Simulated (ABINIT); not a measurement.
## GaP (P6_3mc): G0W0 with ABINIT, start to end

Wanted: ground state, empty states, screening and self-energy for GaP (P6_3mc).

Program: ABINIT 10.8.3. Level of theory: LDA and many-body steps on it, plane waves. Results are calculated unless marked as measured.

This is a report of a sequence of runs, with most program output left out.

## 1. Starting point

It takes space group P6_3mc (No. 186, hexagonal). The conventional cell has a = 3.842 Å, b = 3.842 Å, c = 6.333 Å, α = 90.00°, β = 90.00°, γ = 120.00°. Nearest to Ga lie 4 P at 2.36 to 2.37 Å. P has 4 Ga at 2.36 to 2.37 Å nearest. Farther neighbours are not listed.

The cell and positions are those that the Materials Project relaxed with its own functionals (PBE, PBE+U or r2SCAN), kept fixed. This is not the form that GaP usually takes at ambient conditions.

## 2. Ground state

This step: ABINIT 10.8.3; DFT, LDA, plane waves, norm-conserving pseudopotentials.

The ground-state density comes first.

Contents of run.abi:

```
acell 3*1.0 Angstrom
rprim 
  3.841718884622 -0.000000000005 0.000000000000
  -1.920859442307 3.327026148284 0.000000000000
  0.000000000000 0.000000000000 6.332932730000
ntypat 2
znucl 31 15
natom 4
typat 1 1 2 2
xred 
  0.666666666667 0.333333333333 0.500054490000
  0.333333333333 0.666666666667 0.000054490000
  0.666666666667 0.333333333333 0.873945510000
  0.333333333333 0.666666666667 0.373945510000
pp_dirpath "pseudos"
pseudos "Ga.upf, P.upf"
ecut 45
ngkpt 6 6 4
nshiftk 1
shiftk 0 0 0
kptopt 1
chksymbreak 0
nband 32
occopt 1
tolvrs 1e-10
nstep 60
prtwf 0
optforces 0
optstress 0
indata_prefix "in"
outdata_prefix "out"
tmpdata_prefix "tmp"
```

Command:

```console
$ OMP_NUM_THREADS=1 mpirun -n 4 abinit run.abi > log
```

Wall time 85 s (4 MPI ranks of Arm Neoverse V1, shared host); peak memory 0.44 GiB.

Numbers from this step:

* total energy: -13873.6603 eV
* gap: 1.189 eV
* k of the valence top: 0, 0, 0
* k of the conduction bottom: 0, 0, 0
* least direct gap: 1.189 eV

The gap is direct, at Γ.

## 3. Bands along the symmetry lines

Levels along a band path, at the cheap level, show where the edges lie and whether the meshes to come will hold them.

Contents of run.abi:

```
acell 3*1.0 Angstrom
rprim 
  3.841718884622 -0.000000000005 0.000000000000
  -1.920859442307 3.327026148284 0.000000000000
  0.000000000000 0.000000000000 6.332932730000
ntypat 2
znucl 31 15
natom 4
typat 1 1 2 2
xred 
  0.666666666667 0.333333333333 0.500054490000
  0.333333333333 0.666666666667 0.000054490000
  0.666666666667 0.333333333333 0.873945510000
  0.333333333333 0.666666666667 0.373945510000
pp_dirpath "pseudos"
pseudos "Ga.upf, P.upf"
ecut 45
iscf -2
irdden 1
kptopt 0
nkpt 75
kpt 
  0.00000000 0.00000000 0.00000000
  0.06250000 0.00000000 0.00000000
  0.12500000 0.00000000 0.00000000
  0.18750000 0.00000000 0.00000000
  0.25000000 0.00000000 0.00000000
  0.31250000 0.00000000 0.00000000
  0.37500000 0.00000000 0.00000000
  0.43750000 0.00000000 0.00000000
  0.50000000 0.00000000 0.00000000
  0.47916667 0.04166667 0.00000000
  0.45833333 0.08333333 0.00000000
  0.43750000 0.12500000 0.00000000
  0.41666666 0.16666666 0.00000000
  0.39583333 0.20833333 0.00000000
  0.37500000 0.25000000 0.00000000
  0.35416666 0.29166666 0.00000000
  0.33333333 0.33333333 0.00000000
  0.29166666 0.29166666 0.00000000
  0.25000000 0.25000000 0.00000000
  0.20833333 0.20833333 0.00000000
  0.16666666 0.16666666 0.00000000
  0.12500000 0.12500000 0.00000000
  0.08333333 0.08333333 0.00000000
  0.04166667 0.04166667 0.00000000
  0.00000000 0.00000000 0.00000000
  0.00000000 0.00000000 0.06250000
  0.00000000 0.00000000 0.12500000
  0.00000000 0.00000000 0.18750000
  0.00000000 0.00000000 0.25000000
  0.00000000 0.00000000 0.31250000
  0.00000000 0.00000000 0.37500000
  0.00000000 0.00000000 0.43750000
  0.00000000 0.00000000 0.50000000
  0.06250000 0.00000000 0.50000000
  0.12500000 0.00000000 0.50000000
  0.18750000 0.00000000 0.50000000
  0.25000000 0.00000000 0.50000000
  0.31250000 0.00000000 0.50000000
  0.37500000 0.00000000 0.50000000
  0.43750000 0.00000000 0.50000000
  0.50000000 0.00000000 0.50000000
  0.47916667 0.04166667 0.50000000
  0.45833333 0.08333333 0.50000000
  0.43750000 0.12500000 0.50000000
  0.41666666 0.16666666 0.50000000
  0.39583333 0.20833333 0.50000000
  0.37500000 0.25000000 0.50000000
  0.35416666 0.29166666 0.50000000
  0.33333333 0.33333333 0.50000000
  0.29166666 0.29166666 0.50000000
  0.25000000 0.25000000 0.50000000
  0.20833333 0.20833333 0.50000000
  0.16666666 0.16666666 0.50000000
  0.12500000 0.12500000 0.50000000
  0.08333333 0.08333333 0.50000000
  0.04166667 0.04166667 0.50000000
  0.00000000 0.00000000 0.50000000
  0.50000000 0.00000000 0.50000000
  0.50000000 0.00000000 0.43750000
  0.50000000 0.00000000 0.37500000
  0.50000000 0.00000000 0.31250000
  0.50000000 0.00000000 0.25000000
  0.50000000 0.00000000 0.18750000
  0.50000000 0.00000000 0.12500000
  0.50000000 0.00000000 0.06250000
  0.50000000 0.00000000 0.00000000
  0.33333333 0.33333333 0.50000000
  0.33333333 0.33333333 0.43750000
  0.33333333 0.33333333 0.37500000
  0.33333333 0.33333333 0.31250000
  0.33333333 0.33333333 0.25000000
  0.33333333 0.33333333 0.18750000
  0.33333333 0.33333333 0.12500000
  0.33333333 0.33333333 0.06250000
  0.33333333 0.33333333 0.00000000
istwfk *1
nband 33
nbdbuf 2
tolwfr 1e-08
nstep 40
prtwf 0
prtvol 0
indata_prefix "in"
outdata_prefix "out"
tmpdata_prefix "tmp"
```

Run time: 1.9 min. Hardware: 4 MPI ranks; peak memory 0.59 GiB.

This step gave:

```
gap                        : 1.189 eV
k of the valence top       : 0, 0, 0
k of the conduction bottom : 0, 0, 0
least direct gap           : 1.189 eV
```

The gap is 1.189 eV, as in the run before at this level.

Electronic bands along the path, in eV, zero at the top of the highest filled band:

| point | band 23 | band 24 | band 25 | band 26 | band 27 | band 28 | band 29 | band 30 |
| --- | --- | --- | --- | --- | --- | --- | --- | --- |
| Γ | -1.26 | -0.19 | 0.00 | 0.00 | 1.19 | 1.61 | 3.55 | 3.55 |
| halfway | -3.21 | -2.16 | -1.07 | -0.68 | 1.87 | 2.90 | 4.19 | 4.50 |
| M | -4.25 | -2.78 | -2.52 | -1.22 | 1.37 | 2.72 | 3.68 | 4.55 |
| halfway | -4.29 | -3.50 | -2.64 | -2.21 | 2.67 | 3.05 | 4.01 | 5.33 |
| K | -4.75 | -3.16 | -3.16 | -2.91 | 2.07 | 4.87 | 4.87 | 6.67 |
| halfway | -3.70 | -2.88 | -1.31 | -1.22 | 3.14 | 3.17 | 3.89 | 4.10 |
| Γ | -1.26 | -0.19 | 0.00 | 0.00 | 1.19 | 1.61 | 3.55 | 3.55 |
| halfway | -1.11 | -1.11 | -0.23 | -0.23 | 1.39 | 2.51 | 3.76 | 3.76 |
| A | -0.71 | -0.71 | -0.71 | -0.71 | 1.96 | 1.96 | 4.33 | 4.33 |
| halfway | -2.49 | -2.49 | -1.54 | -1.54 | 2.30 | 2.30 | 4.29 | 4.29 |
| L | -2.21 | -2.21 | -2.13 | -2.13 | 1.52 | 1.52 | 2.92 | 2.92 |
| halfway | -3.31 | -3.31 | -1.89 | -1.89 | 2.16 | 2.16 | 3.98 | 3.98 |
| H | -4.02 | -4.02 | -1.76 | -1.76 | 2.34 | 2.34 | 4.67 | 4.67 |
| halfway | -2.42 | -2.42 | -2.22 | -2.22 | 3.05 | 3.05 | 4.26 | 4.26 |
| A | -0.71 | -0.71 | -0.71 | -0.71 | 1.96 | 1.96 | 4.33 | 4.33 |
| jump to L | -2.21 | -2.21 | -2.13 | -2.13 | 1.52 | 1.52 | 2.92 | 2.92 |
| halfway | -3.54 | -2.60 | -2.01 | -1.53 | 1.55 | 1.63 | 3.66 | 4.28 |
| M | -4.25 | -2.78 | -2.52 | -1.22 | 1.37 | 2.72 | 3.68 | 4.55 |
| jump to H | -4.02 | -4.02 | -1.76 | -1.76 | 2.34 | 2.34 | 4.67 | 4.67 |
| halfway | -4.56 | -3.31 | -2.51 | -2.51 | 2.85 | 3.51 | 3.51 | 6.23 |
| K | -4.75 | -3.16 | -3.16 | -2.91 | 2.07 | 4.87 | 4.87 | 6.67 |

## 4. Empty states on the mesh, 3×3×2 mesh, 95 bands

The sums over transitions need many empty states on a uniform mesh; this step solves for them.

Contents of run.abi:

```
acell 3*1.0 Angstrom
rprim 
  3.841718884622 -0.000000000005 0.000000000000
  -1.920859442307 3.327026148284 0.000000000000
  0.000000000000 0.000000000000 6.332932730000
ntypat 2
znucl 31 15
natom 4
typat 1 1 2 2
xred 
  0.666666666667 0.333333333333 0.500054490000
  0.333333333333 0.666666666667 0.000054490000
  0.666666666667 0.333333333333 0.873945510000
  0.333333333333 0.666666666667 0.373945510000
pp_dirpath "pseudos"
pseudos "Ga.upf, P.upf"
ecut 45
ngkpt 3 3 2
nshiftk 1
shiftk 0 0 0
kptopt 1
chksymbreak 0
iscf -2
irdden 1
istwfk *1
nband 95
nbdbuf 8
tolwfr 1e-09
nstep 60
prtvol 0
indata_prefix "in"
outdata_prefix "out"
tmpdata_prefix "tmp"
```

Run time: 46 s. Hardware: 4 MPI ranks; peak memory 0.37 GiB.

This step gave:

- gap: 1.189 eV
- k of the valence top: 0, 0, 0
- k of the conduction bottom: 0, 0, 0
- least direct gap: 1.189 eV
- k points computed: 6
- lowest point of the top converged band, above the valence top: 39.48 eV

On this mesh the gap is 1.189 eV.

## 5. Screening, 3×3×2 mesh, 87 bands, screening to 108.8 eV

The RPA dielectric matrix is built and inverted for each q.

This step: RPA screening on LDA, plane waves, norm-conserving pseudopotentials.

run.abi, as its differences from that of step 4:

```diff
@@ -22,10 +22,11 @@
 chksymbreak 0
-iscf -2
-irdden 1
 istwfk *1
-nband 95
-nbdbuf 8
-tolwfr 1e-09
-nstep 60
-prtvol 0
+occopt 1
+irdwfk 1
+optdriver 3
+nband 87
+ecuteps 4
+inclvkb 2
+awtr 1
+symchi 1
 indata_prefix "in"
```

Elapsed: 26 s, on 4 MPI ranks; peak memory 1 GiB.

This step gave:

* ε∞ with local fields, on this mesh, along the program's q direction: 21.56
* the same without local fields: 23.60
* plasma frequency: 29.76 eV
* plane waves in the screening matrix: 209

Local fields lower ε∞ by 9 %. On a Γ-centred mesh this coarse the value itself is usually too large, while a short band sum pulls it down.

## 6. Self-energy, 3×3×2 mesh, 87 bands, screening to 108.8 eV

The self-energy is evaluated for the states that the input lists, and the levels follow from it, in one-shot runs by the linearised quasiparticle equation.

This step: G0W0 on LDA, plane waves, norm-conserving pseudopotentials.

run.abi, as its differences from that of step 5:

```diff
@@ -25,8 +25,15 @@
 irdwfk 1
-optdriver 3
+optdriver 4
 nband 87
+gwcalctyp 0
+ecutsigx 45
+symsigma 1
+nkptgw 1
+kptgw 
+  0.0000000000 0.0000000000 0.0000000000
+bdgw 
+  25 28
 ecuteps 4
-inclvkb 2
-awtr 1
-symchi 1
+irdscr 1
+ppmodel 1
 indata_prefix "in"
```

Run time: 5.1 s. Hardware: 4 MPI ranks; peak memory 0.75 GiB.

This step gave:

* G0W0 gap on the points computed: 2.206 eV
* starting gap on the mesh: 1.189 eV
* k of the valence top: 0, 0, 0
* k of the conduction bottom: 0, 0, 0
* Z at the valence top: 0.783
* Z at the conduction bottom: 0.798
* least direct G0W0 gap on the computed points: 2.206 eV

The gap on the mesh goes from 1.19 eV to 2.21 eV, a correction of +1.02 eV.

Limits: finite bands, cutoff and mesh; no spin-orbit coupling; coarse k mesh. v1 is the top filled band, c1 the lowest empty one. The levels before and after the correction (eV, zero at the valence-band top of each column):

|  | conduction bottom | valence top |
| --- | --- | --- |
| Kohn-Sham | 1.19 | 0.00 |
| G0W0 | 2.21 | 0.00 |

|  | level | energy (eV) |
| --- | --- | --- |
| Kohn-Sham | Γ v2-v1 | 0.000 |
| Kohn-Sham | Γ c1 | 1.189 |
| Kohn-Sham | Γ c2 | 1.605 |
| G0W0 | Γ v2-v1 | 0.000 |
| G0W0 | Γ c1 | 2.206 |
| G0W0 | Γ c2 | 2.720 |

## 7. Where the time went

Times are wall times on 4 MPI ranks of Arm Neoverse V1, shared host, good to a factor of about two.

| step | time | share | memory (GiB) |
| --- | --- | --- | --- |
| ground state | 85 s | 31 % | 0.44 |
| bands along the symmetry lines | 1.9 min | 41 % | 0.59 |
| empty states on the mesh | 46 s | 17 % | 0.37 |
| screening | 26 s | 10 % | 1 |
| self-energy | 5.1 s | 2 % | 0.75 |

## 8. What came out

```yaml
lda_gap: 1.19 eV, direct
g0w0_gap_on_the_mesh: 2.21 eV
gw_settings: 3×3×2 mesh, 87 bands, screening to 108.8 eV, Godby-Needs plasmon pole
known_limits: not at the basis limit; no spin-orbit coupling; coarse k mesh
```

What this shows: G0W0 moves the gap on the mesh from 1.19 eV to 2.21 eV (+1.02 eV), with Z of 0.78 and 0.80 at the edges. Local fields lower the RPA ε∞ on this mesh from 23.60 to 21.56; a Γ-centred mesh this coarse tends to raise both, most where the direct gap is narrow, while a short band sum lowers them. Only 1 of the mesh's irreducible points was corrected, so a valley elsewhere could overtake. Bands and cutoff are finite, so the gap is not at the basis limit. The miss can reach some tenths of an eV and take either sign; the mesh is an error of its own. In the G0W0 run levels were corrected at 1 k point alone, so a gap called «on the mesh» is the least over those, and an edge elsewhere would be missed. The 3×3×2 mesh is coarse for this cell, which bears on the long-range parts of exchange and screening. The many-body steps are scalar-relativistic: spin-orbit coupling is not in them.

[Paths, hosts, dates, memory and timing lines, banners, echoed tables and standing remarks are left out of the program output.]

[Logs are printed without paths, hosts, clocks, repeated set-up lines and the standing remarks that a program may print on its own settings, such as how far it seeks lower states.]

[Runs of the session that timed out or met a known fault of the program may be left out.]

[Hosts, paths, dates, database ids (printed as entryN), source tags and the programs' standing remarks are cut or masked in the printed files.]

[G0W0 gaps are taken among the corrected bands and points alone; a level outside them can change the order at an edge.]

[Where the unnamed code stands beside ABINIT at settings called matched, ABINIT's density can come from a denser mesh and the files from another edition; pairs whose starting gaps differed by over 0.03 eV were left out, so agreement reads better than it is.]
